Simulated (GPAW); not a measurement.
# Near-edge structure at the In K edge of InHO2 (Pnnm), part 2 of 2

What does one-electron theory with a core hole give for the In K edge of InHO2 (Pnnm)?

GPAW 26.7.0; X-ray absorption from dipole matrix elements to empty bands, plane-wave PAW LDA.

So far. Step 2 (The field without a hole): The mesh shows a gap of 1.90 eV, so the hole is first treated in a charged cell, without the excited electron. Step 3 (Spectrum without a core hole, In atom 1): Main maxima below 30 eV (height): 10.6 eV (1.55). A K edge sees empty p states on the absorber.

### 5. Spectrum with FCH, In atom 1

The holes are 5.6 Å apart. In GPAW the data set carries the hole's charge, so charge=0 means a charged cell and charge=-1 a neutral one. The excited electron is left out and a uniform background balances the charge. After the field has converged, empty bands are computed with the density fixed and the dipole matrix elements are summed.

The input, xas.py:

```python
import numpy as np
from ase import Atoms
from ase.parallel import parprint, paropen
from gpaw import GPAW, PW, FermiDirac, Mixer, MixerDif, setup_paths
from gpaw.test import gen
setup_paths.insert(0, '.')
gen('In', name='fch1s', xcname='LDA', corehole=(1, 0, 1), write_xml=True)
from gpaw.mpi import world
world.barrier()

atoms = Atoms('In4O8H4',
    cell=[[-4.52393272, 0, -3.28850539],
     [4.52393272, 0, -3.28850539],
     [0, -5.28057867, -3.28850539]],
    scaled_positions=[[0, 0, 0],
     [0.5, 0.5, 0],
     [0.75, 0.25, 0.5],
     [0.25, 0.75, 0.5],
     [0.92548772, 0.70514365, 0.36936863],
     [0.42548772, 0.20514365, 0.36936863],
     [0.07451228, 0.29485635, 0.63063137],
     [0.57451228, 0.79485635, 0.63063137],
     [0.45514365, 0.17548772, 0.86936863],
     [0.95514365, 0.67548772, 0.86936863],
     [0.04485635, 0.32451228, 0.13063137],
     [0.54485635, 0.82451228, 0.13063137],
     [0.25, 0.25, 0.5],
     [0.75, 0.75, 0.5],
     [0.5, 0, 0],
     [0, 0.5, 0]],
    pbc=True)
atoms.calc = calc = GPAW(legacy_gpaw=True, mode=PW(500, force_complex_dtype=True), xc='LDA', setups={0: 'fch1s'},
    kpts={'size': (4, 4, 4), 'gamma': True}, occupations=FermiDirac(0.02),
    charge=0, mixer=Mixer(0.1, 5, 50), maxiter=150,
    convergence={'density': 0.0001, 'eigenstates': 1e-6}, txt='scf.txt')
energy = atoms.get_potential_energy() + calc.get_reference_energy()
ef = calc.get_fermi_level()
out = dict(energy=energy, fermi=ef, forces=atoms.get_forces().tolist())
parprint(f'all-electron energy {energy:.4f} eV, Fermi level {ef:.4f} eV')
ev = np.array([[calc.get_eigenvalues(k, s) for k in range(len(calc.get_ibz_k_points()))] for s in range(calc.get_number_of_spins())])
out['homo'], out['lumo'], out['counts'] = ev[ev < ef].max(), ev[ev > ef].min(), sorted(set((ev < ef).sum((0, 2)).tolist()))
out['filled'] = (ev[:, 0] < ef).sum(1).tolist()

from ase.units import Ha
from gpaw.xas import dipole_matrix_elements
nb = int(calc.get_number_of_electrons() / 2) + 96
top, nb = nb, nb + 8 + nb // 12
nscf = calc.fixed_density(kpts={'size': (4, 4, 4), 'gamma': True}, nbands=nb,
    convergence={'bands': top, 'eigenstates': 5e-3}, maxiter=60, txt='nscf.txt')
cell = atoms.cell.array
ops = [cell.T @ U.T @ np.linalg.inv(cell.T) for U in nscf.wfs.kd.symmetry.op_scc]
filled = [52]  # bands filled in the ground state, by spin
E = np.arange(-6, 34, 0.1)
fwhm = np.interp(E, [4, 25], [7.91, 7.91])
Y, X, zero, highest = 0, 0, 1e9, 1e9
for spin in range(nscf.get_number_of_spins()):
    wfs = nscf.wfs
    mine = wfs.bd.get_slice()  # this rank's bands
    A = dipole_matrix_elements(wfs.setups[0])
    eps = np.zeros((wfs.kd.nibzkpts, nb))
    d = np.zeros((3, A.shape[1], wfs.kd.nibzkpts, nb), complex)
    for kpt in wfs.kpt_u:
        if kpt.s == spin and 0 in kpt.P_ani:
            eps[kpt.k, mine] = kpt.eps_n * Ha
            d[:, :, kpt.k, mine] = (kpt.weight * wfs.nspins / 2) ** 0.5 * np.inner(A, kpt.P_ani[0])
    world.sum(eps)
    world.sum(d)
    T = np.einsum('amkn,bmkn->abkn', d, d.conj()).real
    T = sum(np.einsum('ai,ijkn,bj->abkn', R, T, R) for R in ops) / len(ops)
    empty = np.ones_like(eps, bool) & (np.arange(nb) >= filled[spin])
    zero, highest = min(zero, eps[empty].min()), min(highest, eps[:, top - 1].min())
    lines = [(eps, T, empty)] if spin == 0 else lines + [(eps, T, empty)]
for eps, T, empty in lines:
    f = np.einsum('aakn->akn', T).reshape(3, -1)
    x = eps.ravel() - zero
    w = np.interp(x, E, fwhm) / 2.35482
    g = np.exp(-0.5 * ((E[:, None] - x) / w) ** 2) / (w * (2 * np.pi) ** 0.5)
    Y = Y + (f * empty.ravel()) @ g.T
    X = X + (f * ~empty.ravel()) @ g.T
out.update(E=E.round(2).tolist(), xas=Y.tolist(), xes=X.tolist(), zero=zero, valid=highest - zero, nk=len(eps), nb=nb)
for i in range(0, len(E), 10):
    parprint(f'{E[i]:7.2f}', *(f'{v:10.3e}' for v in Y[:, i]))
import json
with paropen('out.json', 'w') as f:
    json.dump(out, f)
```

Launch:

```sh
$ OMP_NUM_THREADS=1 mpirun -n 4 gpaw python xas.py
```

Numbers of over 12 decimals in the logs are rounded to 6 here.

Output:

```text
Input parameters:
  convergence: {density: 0.0001,
                eigenstates: 1e-06}
  kpts: {gamma: True,
         size: (4, 4, 4)}
  maxiter: 150
  mixer: {backend: pulay,
          beta: 0.1,
          method: separate,
          nmaxold: 5,
          weight: 50}
  mode: {ecut: 500.0,
         force_complex_dtype: True,
         name: pw}
  occupations: {fixmagmom: False,
                name: fermi-dirac,
                width: 0.02}
  setups: {0: fch1s}

Initialize ...

[... PAW data sets ...]

Reference energy: -627607.555602  # eV

Spin-paired calculation

[... convergence settings ...]
Symmetries present (total): 4
  [... symmetry matrices ...]

64 k-points: 4 x 4 x 4 Monkhorst-Pack grid + [1/8,1/8,1/8]
24 k-points in the irreducible part of the Brillouin zone
       k-points in crystal coordinates                weights
   0:     0.00000000    0.00000000    0.00000000          1/64
   1:     0.00000000    0.00000000    0.25000000          2/64
   2:     0.00000000    0.00000000    0.50000000          1/64
   3:     0.25000000   -0.25000000   -0.25000000          2/64
   4:     0.25000000   -0.25000000    0.00000000          2/64
   5:     0.25000000   -0.25000000    0.25000000          2/64
   6:     0.25000000   -0.25000000    0.50000000          2/64
   7:     0.25000000    0.00000000   -0.25000000          4/64
   8:     0.25000000    0.00000000    0.00000000          4/64
   9:     0.25000000    0.00000000    0.25000000          4/64
          ...
  23:     0.50000000    0.50000000    0.50000000          1/64

Wave functions: Plane wave expansion
  Cutoff energy: 500.000 eV
  Number of coefficients (min, max): 3964, 4006
  Pulay-stress correction: 0.000000 eV/Ang^3 (de/decut=0.000000)
  Using FFTW library
  Wavefunction extrapolation:
    Improved wavefunction reuse through dual PAW basis

Occupation numbers: Fermi-Dirac:
  width: 0.0200  # eV

Eigensolver
   Davidson(niter=2)

Densities:
  Coarse grid: 35*35*35 grid
  Fine grid: 70*70*70 grid
  Total Charge: 1.000000

Density mixing:
  Method: separate
  Backend: pulay
  Linear mixing parameter: 0.1
  old densities: 5
  Width of damping distribution: 1.1
  Damping of long wavelength oscillations: 50

[... Hamiltonian set-up ...]
Number of atoms: 16
Number of atomic orbitals: 72
Number of bands in calculation: 67
Number of valence electrons: 104
Bands to converge: occupied

... initialized

Initializing position-dependent things.

Density initialized from atomic densities
Creating initial wave functions:
  67 bands from LCAO basis set

               In

          H       O  H

               In
            O H
                O O
        In         In
          O
            O H
                O

          O

Atomic positions and initial magnetic moments

Positions:
   0 In     0.000000    0.000000    0.000000    ( 0.0000,  0.0000,  0.0000)
   1 In     0.000000    0.000000   -3.288505    ( 0.0000,  0.0000,  0.0000)
   2 In    -2.261966   -2.640289   -4.932758    ( 0.0000,  0.0000,  0.0000)
   3 In     2.261966   -2.640289   -4.932758    ( 0.0000,  0.0000,  0.0000)
   4 O     -0.996822   -1.950480   -6.577011    ( 0.0000,  0.0000,  0.0000)
   5 O     -0.996822   -1.950480   -3.288505    ( 0.0000,  0.0000,  0.0000)
   6 O      0.996822   -3.330099   -3.288505    ( 0.0000,  0.0000,  0.0000)
[...]
13 H      0.000000   -2.640289   -6.577011    ( 0.0000,  0.0000,  0.0000)
  14 H     -2.261966    0.000000   -1.644253    ( 0.0000,  0.0000,  0.0000)
  15 H      2.261966    0.000000   -1.644253    ( 0.0000,  0.0000,  0.0000)

Unit cell:
           periodic     x           y           z      points  spacing
  1. axis:    yes   -4.523933    0.000000   -3.288505    35     0.1357
  2. axis:    yes    4.523933    0.000000   -3.288505    35     0.1357
  3. axis:    yes    0.000000   -5.280579   -3.288505    35     0.1509

[...]
iter:  10  -110.839494c  -6.11c -3.42
iter:  11  -110.839475c  -5.88  -3.60
iter:  12  -110.839518c  -5.66  -3.89
iter:  13  -110.839469c  -6.07c -3.75
iter:  14  -110.839466c  -7.37c -4.09c

Converged after 14 iterations.

Dipole moment: (-0.000000, 0.000000, 0.000000) |e|*Ang

Energy contributions relative to reference atoms: (reference = -627607.555602)

Kinetic:        +95.853844
Potential:     -106.669698
External:        +0.000000
XC:            -100.086901
Entropy (-ST):   -0.000000
Local:           +0.063289
SIC:             +0.000000
--------------------------
Free energy:   -110.839466
Extrapolated:  -110.839466

Showing only first 2 kpts
 Kpt  Band  Eigenvalues  Occupancy
  0    50      4.27606    2.00000
  0    51      4.59960    2.00000
  0    52      5.94581    0.00000
  0    53      9.39327    0.00000

  1    50      4.25320    2.00000
  1    51      4.59182    2.00000
  1    52      6.98883    0.00000
[...]
Fermi level: 5.11895

Gap: 1.346 eV
Transition (v -> c):
  (s=0, k=0, n=51, [0.00, 0.00, 0.00]) -> (s=0, k=0, n=52, [0.00, 0.00, 0.00])
No difference between direct/indirect transitions

Forces in eV/Ang:
  0 In    0.00000    0.00000    0.00000
  1 In    0.00000    0.00000    0.00000
  2 In    0.00000    0.00000    0.61285
  3 In    0.00000    0.00000   -0.61285
  4 O     0.08541    1.23789    0.00000
  5 O     0.02869    0.04034    0.00000
  6 O    -0.08541   -1.23789    0.00000
[...]
13 H     0.45617   -0.33317    0.00000
 14 H     0.00000    0.00000    0.00000
 15 H     0.00000    0.00000    0.00000
Scalar-relativistic atomic LDA calculation for In (Indium, Z=49)
Core hole in 1s state (1s occupation: 1.0)
750 radial gridpoints.
|------------------------------------------------|
|------------------------------------------------|
[... the atom generator's iteration count ...]

Energy contributions:
-------------------------
Kinetic:    +5011.498431
XC:          -139.186330
Potential:  -9717.082001
-------------------------
Total:      -4844.769900

state      eigenvalue         ekin         rmax
-----------------------------------------------
1s^1.0 : -1041.429737  1307.814509        0.019
2s^2.0 :  -158.894443   276.621694        0.107
2p^6.0 :  -144.457712   265.266805        0.085
3s^2.0 :   -30.906173    78.936934        0.310
3p^6.0 :   -25.920716    73.967952        0.302
3d^10.0:   -17.751812    67.653522        0.251
4s^2.0 :    -5.129466    21.303129        0.750
4p^6.0 :    -3.583045    18.210022        0.788
4d^10.0:    -1.255654    12.089910        0.885
5s^2.0 :    -0.660150     2.990870        1.992
5p^1.0 :    -0.387573     1.875673        2.413
-----------------------------------------------
(units: Bohr and Hartree)

Generating PAW setup
Kinetic energy of the core from tauc = 5003.343445099523
Cutoffs:
rc(s)=2.240
rc(p)=2.350
rc(d)=2.170
rc(vbar)=2.230
rc(comp)=2.150
rc(nct)=2.350

Kinetic energy of the core states: 4882.741918
Charge: 1.0
Core electrons: 35.0
Valence electrons: 13.0
Pseudo-core charge: 0.399899
Shape function alpha=2.163
Pseudo-electron charge 6.108974
state    eigenvalue         norm
--------------------------------
5s(2) :    -0.660150     1.151852
*s    :     0.339850
5p(1) :    -0.387573     1.028477
*p    :     0.612427
4d(10):    -1.255654     0.237689
*d    :    -0.255654
--------------------------------

Diagonalizing with gridspacing h=0.050

state   all-electron     PAW
-------------------------------
5s:      -0.660150    -0.661222
5p:      -0.387573    -0.389203
4d:      -1.255654    -1.256519
*f:                   -0.025681
-------------------------------
<dir> UserWarning: Initial realspace grid (30,30,35) inconsistent with symmetries.
  warnings.warn(
<dir> UserWarning: Using symmetrized grid: (35,35,35).

  warnings.warn('Using symmetrized grid: ({},{},{}).\n'.format(*N_c))
<dir> UserWarning: Initial realspace grid (30,30,35) inconsistent with symmetries.
  warnings.warn(
<dir> UserWarning: Initial realspace grid (30,30,35) inconsistent with symmetries.
  warnings.warn(
<dir> UserWarning: Initial realspace grid (30,30,35) inconsistent with symmetries.
  warnings.warn(
<dir> UserWarning: Using symmetrized grid: (35,35,35).

  warnings.warn('Using symmetrized grid: ({},{},{}).\n'.format(*N_c))
<dir> UserWarning: Using symmetrized grid: (35,35,35).

  warnings.warn('Using symmetrized grid: ({},{},{}).\n'.format(*N_c))
<dir> UserWarning: Using symmetrized grid: (35,35,35).

  warnings.warn('Using symmetrized grid: ({},{},{}).\n'.format(*N_c))
all-electron energy -627718.3951 eV, Fermi level 5.1189 eV
[...]
31.00  1.251e-08  1.161e-08  1.121e-08
  32.00  1.276e-08  1.200e-08  1.122e-08
  33.00  1.303e-08  1.241e-08  1.120e-08
```

Run time: 1.7 min. Hardware: 4 MPI ranks of Intel Xeon Platinum 8488C (Sapphire Rapids), shared host; peak memory 0.47 GiB; 6.7 min of CPU time.

The In K spectrum, In atom 1, full core hole (charged cell) (energy from the lowest empty level; intensity scaled to a mean of 1 over the first 20 eV; polarised curves are means over the symmetry-equivalent atoms):

| E (eV) | isotropic | ε ∥ x | ε ∥ y | ε ∥ z |
| --- | --- | --- | --- | --- |
| -2.0 | 0.06 | 0.08 | 0.06 | 0.04 |
| -1.0 | 0.12 | 0.14 | 0.12 | 0.08 |
| 0.0 | 0.20 | 0.25 | 0.21 | 0.15 |
| 1.0 | 0.33 | 0.39 | 0.34 | 0.26 |
| 2.0 | 0.50 | 0.58 | 0.52 | 0.41 |
| 3.0 | 0.71 | 0.80 | 0.74 | 0.60 |
| 4.0 | 0.95 | 1.03 | 0.97 | 0.84 |
| 5.0 | 1.18 | 1.23 | 1.21 | 1.10 |
| 6.0 | 1.37 | 1.39 | 1.40 | 1.34 |
| 7.0 | 1.51 | 1.48 | 1.52 | 1.54 |
| 8.0 | 1.58 | 1.50 | 1.56 | 1.67 |
| 9.0 | 1.56 | 1.46 | 1.52 | 1.71 |
| 10.0 | 1.48 | 1.37 | 1.42 | 1.65 |
| 11.0 | 1.36 | 1.26 | 1.30 | 1.52 |
| 12.0 | 1.21 | 1.13 | 1.17 | 1.34 |
| 13.0 | 1.07 | 1.02 | 1.05 | 1.14 |
| 14.0 | 0.94 | 0.91 | 0.96 | 0.96 |
| 15.0 | 0.84 | 0.83 | 0.89 | 0.81 |
| 16.0 | 0.77 | 0.76 | 0.84 | 0.71 |
| 17.0 | 0.72 | 0.72 | 0.79 | 0.65 |
| 18.0 | 0.69 | 0.68 | 0.75 | 0.63 |
| 19.0 | 0.66 | 0.66 | 0.70 | 0.63 |
| 20.0 | 0.65 | 0.65 | 0.66 | 0.63 |
| 21.0 | 0.63 | 0.64 | 0.62 | 0.64 |
| 22.0 | 0.62 | 0.63 | 0.59 | 0.64 |
| 23.0 | 0.60 | 0.62 | 0.56 | 0.62 |
| 24.0 | 0.59 | 0.62 | 0.53 | 0.61 |
| 25.0 | 0.57 | 0.61 | 0.52 | 0.58 |
| 26.0 | 0.55 | 0.59 | 0.50 | 0.56 |
| 27.0 | 0.54 | 0.58 | 0.49 | 0.54 |
| 28.0 | 0.52 | 0.56 | 0.49 | 0.52 |
| 29.0 | 0.52 | 0.55 | 0.49 | 0.51 |
| 30.0 | 0.52 | 0.55 | 0.50 | 0.50 |
| 31.0 | 0.52 | 0.56 | 0.52 | 0.50 |
| 32.0 | 0.53 | 0.57 | 0.53 | 0.50 |

Main maxima below 30 eV (height): 8.4 eV (1.58). 

### 6. With and without the hole

Both curves are counted from their own zero, so only the shift of weight within the empty states shows.

```
E (eV)  no hole   FCH
  -2.0     0.03  0.06
  -1.0     0.06  0.12
   0.0     0.10  0.20
   1.0     0.17  0.33
   2.0     0.27  0.50
   3.0     0.41  0.71
   4.0     0.57  0.95
   5.0     0.77  1.18
   6.0     0.98  1.37
   7.0     1.18  1.51
   8.0     1.35  1.58
   9.0     1.48  1.56
  10.0     1.54  1.48
  11.0     1.55  1.36
  12.0     1.49  1.21
  13.0     1.40  1.07
  14.0     1.28  0.94
  15.0     1.17  0.84
  16.0     1.06  0.77
  17.0     0.97  0.72
  18.0     0.91  0.69
  19.0     0.86  0.66
  20.0     0.82  0.65
  21.0     0.79  0.63
  22.0     0.77  0.62
  23.0     0.75  0.60
  24.0     0.73  0.59
  25.0     0.72  0.57
  26.0     0.70  0.55
  27.0     0.68  0.54
  28.0     0.66  0.52
  29.0     0.64  0.52
  30.0     0.62  0.52
  31.0     0.60  0.52
  32.0     0.59  0.53
```

With each curve scaled to its own mean, the area from −2 to 6 eV with the hole is 4.7 against 2.8, and the centre of weight from −1 to 20 eV moves by -1.3 eV, while the pattern of peaks shifts by -2.2 eV: the hole pulls the absorber's empty states down.

### 7. Results

```json
{"absorber and edge": "In K, atom 1 of the ground-state input (counted from 1)", "surroundings": "6 O at 2.19 Å (octahedral, site symmetry 2/m)", "highest intensity below 24 eV": "8.4 eV above the zero, height 1.58"}
```

What this shows: The In K edge of atom 1, with 6 O at 2.19 Å (octahedral, site symmetry 2/m), has its highest intensity of the first 24 eV at 8.4 eV above the zero, 1.6 times the mean level of the first 20 eV (Gaussian full width 7.91 eV). With each curve scaled to its own mean, the area from −2 to 6 eV with the hole is 4.7 against 2.8, and the centre of weight from −1 to 20 eV moves by -1.3 eV, while the pattern of peaks shifts by -2.2 eV: the hole pulls the absorber's empty states down. At the In K edge of atom 1 polarisation matters most near 10.0 eV, where the curves differ by 0.3 on this scale. The script folds with a Gaussian, whereas the core hole's own line is a Lorentzian, so the onset is too steep and the first peak too high. The holes are only 5.6 Å apart, so the shape is probably not converged with cell size; no larger cell was run here. The structure is a computed Materials Project entry and may be a hypothetical form.

[Banner, clock and machine lines of the logs are left out without a mark of their own.]

[Logs are printed without paths, hosts, clocks, repeated set-up lines and the standing remarks that a program may print on its own settings, such as how far it seeks lower states.]

[Hosts, paths, dates, database ids (printed as entryN), source tags and the programs' standing remarks are cut or masked in the printed files.]

[Lists of maxima count a maximum above −3 eV only where it reaches 4 % of the highest in the window and stands out from its surroundings by 2 % of it (1.5 % where it reaches 55 %); shoulders and weaker maxima are passed over, and of the rest the first, up to two pre-edge ones and the few strongest are named.]
